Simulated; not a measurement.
# SbSI (Pna2_1): spin-orbit coupling beyond the local functionals

Aim: the spin-orbit change of the gap of SbSI (Pna2_1).

Program: the unnamed code. Level of theory: density functionals with and without spin-orbit coupling, plane waves, PAW. Results are calculated unless marked as measured.

**Experimental background.**

- Gap 2 eV: indirect gap from absorption edge; optical absorption (earlier work); 80 K; bulk crystal (crystal from earlier literature) (quoted in “Charge carrier coupling to the soft phonon mode in a ferroelectric semiconductor”, 2022, arxiv:2205.10960).

## Step 1: Starting point

It takes space group Pna2_1 (No. 33, orthorhombic). The conventional cell has a = 9.151 Å, b = 10.703 Å, c = 4.143 Å, α = 90.00°, β = 90.00°, γ = 90.00°. Nearest to Sb lie 3 S at 2.49 to 2.78 Å and 2 I at 3.07 to 3.18 Å. S has 3 Sb at 2.49 to 2.78 Å nearest. Nearest to I lie 2 Sb at 3.07 to 3.18 Å. Farther neighbours and most contacts between anions are not listed.

Coordinates:

```cif
data_structure
_symmetry_space_group_name_H-M 'P 1'
_symmetry_Int_Tables_number 1
_cell_length_a 9.1505
_cell_length_b 10.7029
_cell_length_c 4.1432
_cell_angle_alpha 90.000
_cell_angle_beta 90.000
_cell_angle_gamma 90.000
_cell_volume 405.78
loop_
_atom_site_label
_atom_site_type_symbol
_atom_site_fract_x
_atom_site_fract_y
_atom_site_fract_z
_atom_site_occupancy
Sb1 Sb 0.60438 0.37782 0.28102 1
Sb2 Sb 0.39562 0.62218 0.78102 1
Sb3 Sb 0.89562 0.87782 0.78102 1
Sb4 Sb 0.10438 0.12218 0.28102 1
S5 S 0.35002 0.45980 0.26733 1
S6 S 0.64998 0.54020 0.76733 1
S7 S 0.14998 0.95980 0.76733 1
S8 S 0.85002 0.04020 0.26733 1
I9 I 0.00985 0.68223 0.26096 1
I10 I 0.99015 0.31777 0.76096 1
I11 I 0.49015 0.18223 0.76096 1
I12 I 0.50985 0.81777 0.26096 1
```

The cell and positions are those that the Materials Project relaxed with its own functionals (PBE, PBE+U or r2SCAN), kept fixed. Spin-orbit coupling is left out unless a step names it. The default PAW set here is soft_2. Its files were made with PBE.

## Step 2: HSE06, 2×2×4 mesh

This step: DFT, HSE06, plane waves, PAW.

input.yaml

```yaml
crystal:
  lattice:
    - [9.150549, 0.0, 0.0]
    - [0.0, 10.702902, 0.0]
    - [0.0, 0.0, 4.14322]
  atoms:
    - { symbol: Sb, position: [0.604376, 0.377816, 0.281016] }
    - { symbol: Sb, position: [0.395624, 0.622184, 0.781016] }
    - { symbol: Sb, position: [0.895624, 0.877816, 0.781016] }
    - { symbol: Sb, position: [0.104376, 0.122184, 0.281016] }
    - { symbol: S, position: [0.350023, 0.459803, 0.267326] }
    - { symbol: S, position: [0.649977, 0.540197, 0.767326] }
    - { symbol: S, position: [0.149977, 0.959803, 0.767326] }
    - { symbol: S, position: [0.850023, 0.040197, 0.267326] }
    - { symbol: I, position: [0.009848, 0.68223, 0.260958] }
    - { symbol: I, position: [0.990152, 0.31777, 0.760958] }
    - { symbol: I, position: [0.490152, 0.18223, 0.760958] }
    - { symbol: I, position: [0.509848, 0.81777, 0.260958] }
kpoints:
  mp_grid: { grid: [2, 2, 4] }
  band_path:
    path:
      - [0.0, 0.0, 0.0]
      - [0.5, 0.0, 0.0]
      - [0.5, 0.5, 0.0]
      - [0.0, 0.5, 0.0]
      - [0.0, 0.0, 0.5]
      - [0.5, 0.0, 0.5]
      - [0.5, 0.5, 0.5]
      - [0.0, 0.5, 0.5]
      - [0.5, 0.0, 0.15]
    npoints: 1
hamiltonian:
  xc: hse06
scf:
  occupations: { method: fixed }
  n_extra_bands: 8
output:
  eigenvalues: true
```

Started as:

```sh
dft run input.yaml --threads 24 --pin off --max-ram 82944MiB --backend cuda --events-out ev --progress --plain --runs-dir out --devices 1 --max-vram 78GiB
```

Numbers of over 12 decimals in the logs are rounded to 6 here.

Output:

```text
scf.n_extra_bands = 8 over 76 filled bands (N_el = 152.0): the run solves 84 bands
GPUs: using 1 of 1 available (devices: 1).
Engine: dft, aarch64-unknown-linux-gnu
Pseudopotentials: kind: paw
Pseudopotential: Sb, paw, valence charge 15, recommended cutoff 420 eV (normal), Sb.paw
Pseudopotential: S, paw, valence charge 6, recommended cutoff 420 eV (normal), S.paw
Pseudopotential: I, paw, valence charge 17, recommended cutoff 420 eV (normal), I.paw
Functional definition: HSE06
  parameter a = 0.25
  parameter omega = 0.11/bohr
  exchange = pbe_x - a*pbe_x_sr(omega) + a*exact_x_sr(omega)
  correlation = pbe_c
davidson cushion auto → on  (no smearing: the cushion is to keep the highest requested band from converging to the state above it; pin scf.eigensolver.cushion to override)
[...]
Crystal: 12 atoms, lattice volume = 405.776 Å³
Basis set: ecut = 420 eV, 7949 PW (Γ)
Bands: 84, of which v1, the nominal top of the filled ones, is band 76 counted from 1 (75 counted from 0)
Symmetry: 4 space group operations
Space group: Pna21 (ITA 33), of the structure as read, at distance tolerance 7.4e-5 Å
k-points: 12 of 16 (time reversal used)
Non-local potential: Sb, projectors of the file, l = 0: 2, l = 1: 2, l = 2: 2, l = 3: 2
Non-local potential: S, projectors of the file, l = 0: 2, l = 1: 2, l = 2: 2
Non-local potential: I, projectors of the file, l = 0: 2, l = 1: 2, l = 2: 2, l = 3: 2
PAW form: soft (Blöchl's): semilocal exchange-correlation on the pseudo side does not see the compensation charge
PAW frozen core: Sb, regenerated for the run's functional, and the local potential with it (the file was generated under x = pbe(κ = 0.804, μ = 0.219515), c = pbe(β = 0.066725))
PAW frozen core: S, regenerated for the run's functional, and the local potential with it (the file was generated under x = pbe(κ = 0.804, μ = 0.219515), c = pbe(β = 0.066725))
PAW frozen core: I, regenerated for the run's functional, and the local potential with it (the file was generated under x = pbe(κ = 0.804, μ = 0.219515), c = pbe(β = 0.066725))
PAW one-centre angular grid: Sb, 590 points (default); XC on 64 Gauss nodes
PAW one-centre angular grid: S, 110 points (default); XC on 64 Gauss nodes
PAW one-centre angular grid: I, 590 points (default); XC on 96 Gauss nodes
Initial density: superposition of atomic densities (neutral atoms: chi_scale 0, normalization atom), corrected by the library's trained network
Initial wavefunctions: pseudopotential atomic-orbital guess
[...]
Functional: x = pbe(κ = 0.804, μ = 0.219515), c = pbe(β = 0.066725), warm-up for x = pbe(κ = 0.804, μ = 0.219515) + 0.25 (exact − pbe) at short range (hse, ω = 0.207870 Å⁻¹), c = pbe(β = 0.066725); HSE06 as pw.x's `hse` composes it (authors' and Libxc's form: `xc: wpbeh`)
[...]
SCF 3 converged in 4 iterations: F = -59638.931971 eV  dr2 = 6.28e-8
hybrid outer 2: dexx = +6.274e-6 eV, tail = 2.18e-7 eV, Δε = 3.33e-3 eV (about 1.38e-4 eV left of the loop's levels)
[...]
NSCF: frozen V_eff on 9 k-points
hybrid SCF converged: 2 outer / 11 inner (+4 warm-up), last move |dexx| = 6.27e-6 eV, tail = 2.18e-7 eV
Stability not checked: this state was not tested for a lower state beside it, because the functional holds exact exchange (a hybrid, or Hartree-Fock), whose exchange loop this test does not read (fock_operator; see scf.lower_state_search)
Free energy (F): -59638.931971 eV
Frozen-core exchange: fock
Harris-Foulkes:  -59638.931971 eV  (|F-HF|=2.34e-8)
Internal energy: -59638.931971 eV  (E = F + TS)
E sigma→0 (E₀):  -59638.931971 eV
Fermi energy:    4.509807 eV
--- Per-component energies (eV) ---
  E_band       = -2776.105428
  E_kinetic    = 1991.274992
  E_local      = -16713.569301  (includes V_loc(G=0)·N_el)
  E_nonlocal   = 1191.559226
  E_hartree    = 7973.148030
  E_xc         = -1165.309542
  E_vxc        = -997.543354  (∫ρ·V_xc dr)
  E_exx        = -406.375963  (= α·E_x^exact, valence–valence)
  E_paw        = -39875.603566  (= ΣΔE_a)
  E_vpaw       = -3381.374110  (= ΣTr[D̂ρ^β])
  E_aug_tail   = -0.000043  (compensation charges beyond the density's cutoff)
  E_ewald      = -12632.353568
  E_core_change = -1.702236  (= ΣΔE_core)
  E_smearing   = -0.000000  (= −TS)
  E_closure    = 0.000000  (closes the sum)
  Σ components = -59638.931971   (vs F -59638.931971, Δ=7.28e-12)
--- Band table (eV; the first three rows and the last of 12) ---
  k-point 0: bands = ["-41.7364", "-41.7364", "-41.7363", "-41.7363", "-41.7319", "-41.7319", "-41.7318", "-41.7318", "-41.6583", "-41.6582", "-41.6582", "-41.6582", "-41.6213", "-41.6213", "-41.6213", "-41.6213", "-41.6071", "-41.6071", "-41.6071", "-41.6071", "-26.6296", "-26.6296", "-26.6285", "-26.6285", "-26.6247", "-26.6247", "-26.6238", "-26.6237", "-26.5577", "-26.5576", "-26.5513", "-26.5513", "-26.5459", "- [...]
  k-point 1: bands = ["-41.7364", "-41.7364", "-41.7363", "-41.7363", "-41.7316", "-41.7316", "-41.7316", "-41.7316", "-41.6583", "-41.6582", "-41.6582", "-41.6582", "-41.6214", "-41.6214", "-41.6214", "-41.6213", "-41.6069", "-41.6069", "-41.6069", "-41.6069", "-26.6316", "-26.6316", "-26.6309", "-26.6309", "-26.6219", "-26.6219", "-26.6212", "-26.6212", "-26.5556", "-26.5556", "-26.5517", "-26.5517", "-26.5469", "- [...]
  k-point 2: bands = ["-41.7364", "-41.7364", "-41.7364", "-41.7364", "-41.7314", "-41.7314", "-41.7314", "-41.7314", "-41.6582", "-41.6582", "-41.6582", "-41.6582", "-41.6214", "-41.6214", "-41.6214", "-41.6214", "-41.6068", "-41.6068", "-41.6068", "-41.6068", "-26.6334", "-26.6334", "-26.6334", "-26.6334", "-26.6190", "-26.6190", "-26.6190", "-26.6190", "-26.5528", "-26.5528", "-26.5528", "-26.5528", "-26.5461", "- [...]
  k-point 11: bands = ["-41.7364", "-41.7364", "-41.7364", "-41.7364", "-41.7314", "-41.7314", "-41.7314", "-41.7314", "-41.6582", "-41.6582", "-41.6582", "-41.6582", "-41.6214", "-41.6214", "-41.6214", "-41.6214", "-41.6068", "-41.6068", "-41.6068", "-41.6068", "-26.6334", "-26.6334", "-26.6334", "-26.6334", "-26.6190", "-26.6190", "-26.6190", "-26.6190", "-26.5529", "-26.5529", "-26.5528", "-26.5528", "-26.5461", " [...]
```

It took 15 s on 1 × NVIDIA GB200 (shared by 2 runs) with 24 threads of Arm Neoverse V2, shared host; peak memory 2.3 GiB; 1.9 min of CPU time.

This step gave:

* gap: 2.356 eV
* valence top at: k = (0.500, 0.000, 0.150)
* conduction bottom at: S
* least direct gap: 2.532 eV
* exact-exchange fraction: 0.25

The gap is indirect, with the least direct gap 0.18 eV higher.

## Step 3: HSE06+SOC, 2×2×4 mesh

The many-body steps leave out spin-orbit coupling, so its effect is taken from a two-component run, with twice the bands.

This step: DFT, HSE06 with spin-orbit coupling, plane waves, PAW.

input.yaml: that of step 2 with these lines changed.

```diff
@@ -36,3 +36,6 @@
   occupations: { method: fixed }
-  n_extra_bands: 8
+  n_extra_bands: 16
+magnetization:
+  noncollinear: true
+  spin_orbit: true
 output:
```

Output:

```text
[...]
GPUs: using 1 of 1 available (devices: 1).
[...]
non-collinear run that drives no moment, with spin-orbit: no starting moment large enough to seed its density (crystal.atoms[].spin), no starting occupations that ask for one, no magnetisation constraint and no magnetic field, so the semilocal B_xc is pinned to zero
[...]
Crystal: 12 atoms, lattice volume = 405.776 Å³
Basis set: ecut = 420 eV, 7949 PW (Γ)
Bands: 168, of which v1, the nominal top of the filled ones, is band 152 counted from 1 (151 counted from 0)
Symmetry: 4 space group operations + 4 with time reversal
[...]
k-points: 12 of 16 (time reversal used)
Projection manifold: j_resolved (fully-relativistic pseudo-atomic orbitals)
[...]
SCF iter   1: F=—  HF=-59625.839797 eV  |F-HF|=—  |Δ(HF+E_count)|=         —  Δρ=3.23e-2  dr2=1.31e1  dr2_m=0.00e0 (ungated)  ethr=1.00e-1  |M|=0.00e0 ∫|m|=0.00e0 μB  |m|>n=0.0e0 m-floor=0.0e0 τ_xc=0.0e0  β_m=0.30  ⟨swp⟩=3.5  Hψ=7145  notcnv=0
[...]
SCF iter   2: F=—  HF=-59623.733658 eV  |F-HF|=—  |Δ(HF+E_count)|=    2.11e0  Δρ=1.62e-2  dr2=1.88e0  dr2_m=0.00e0 (ungated)  ethr=8.63e-3  |M|=0.00e0 ∫|m|=0.00e0 μB  |m|>n=0.0e0 m-floor=0.0e0 τ_xc=0.0e0  β_m=0.27  ⟨swp⟩=3.8  Hψ=5153  notcnv=0
[...]
hybrid outer 1: dexx = +4.091e-2 eV, tail = 3.08e-4 eV
[...]
SCF 3 converged in 7 iterations: F = -59621.836397 eV  dr2 = 4.31e-9
[...]
```

Run time: 58 s. Hardware: 1 × NVIDIA GB200 (shared by 2 runs) with 24 threads; peak memory 5.9 GiB.

This step gave:

```yaml
gap: 2.123 eV
valence_top_at: k = (0.500, 0.000, 0.150)
conduction_bottom_at: S
least_direct_gap: 2.301 eV
exact_exchange_fraction: 0.25
```

The gap stands −0.23 eV against HSE06.

## Step 4: Together

Times are wall times on 1 × NVIDIA GB200 (shared by 2 runs) with 24 threads of Arm Neoverse V2, shared host, good to a factor of about two.

```
level  gap (eV)  with coupling (eV)  change (eV)  time  with coupling
HSE06      2.36                2.12        −0.23  15 s           58 s
```

## Step 5: Outcome

| Item | Value |
| --- | --- |
| HSE06 | 2.36 eV |
| HSE06+SOC | 2.12 eV |

**Reading.** Spin-orbit coupling changes the gap by −0.23 eV and the least direct gap by −0.23 eV. Against experiment, by HSE06+SOC: the gap of 2.12 eV lies +0.12 eV from the measured 2 eV (indirect, 80 K, quoted 2022). The lattice is static and excitons are left out.

[Paths, hosts, dates, memory and timing lines, banners, echoed tables and standing remarks are left out of the program output.]

[Logs are printed without paths, hosts, clocks, repeated set-up lines and the standing remarks that a program may print on its own settings, such as how far it seeks lower states.]

[Runs of the session that timed out or met a known fault of the program may be left out.]

[Cells called generated may have been cut or substituted from an entry of the Crystallography Open Database or the Materials Project.]

[Hosts, paths, dates, database ids (printed as entryN), source tags and the programs' standing remarks are cut or masked in the printed files.]
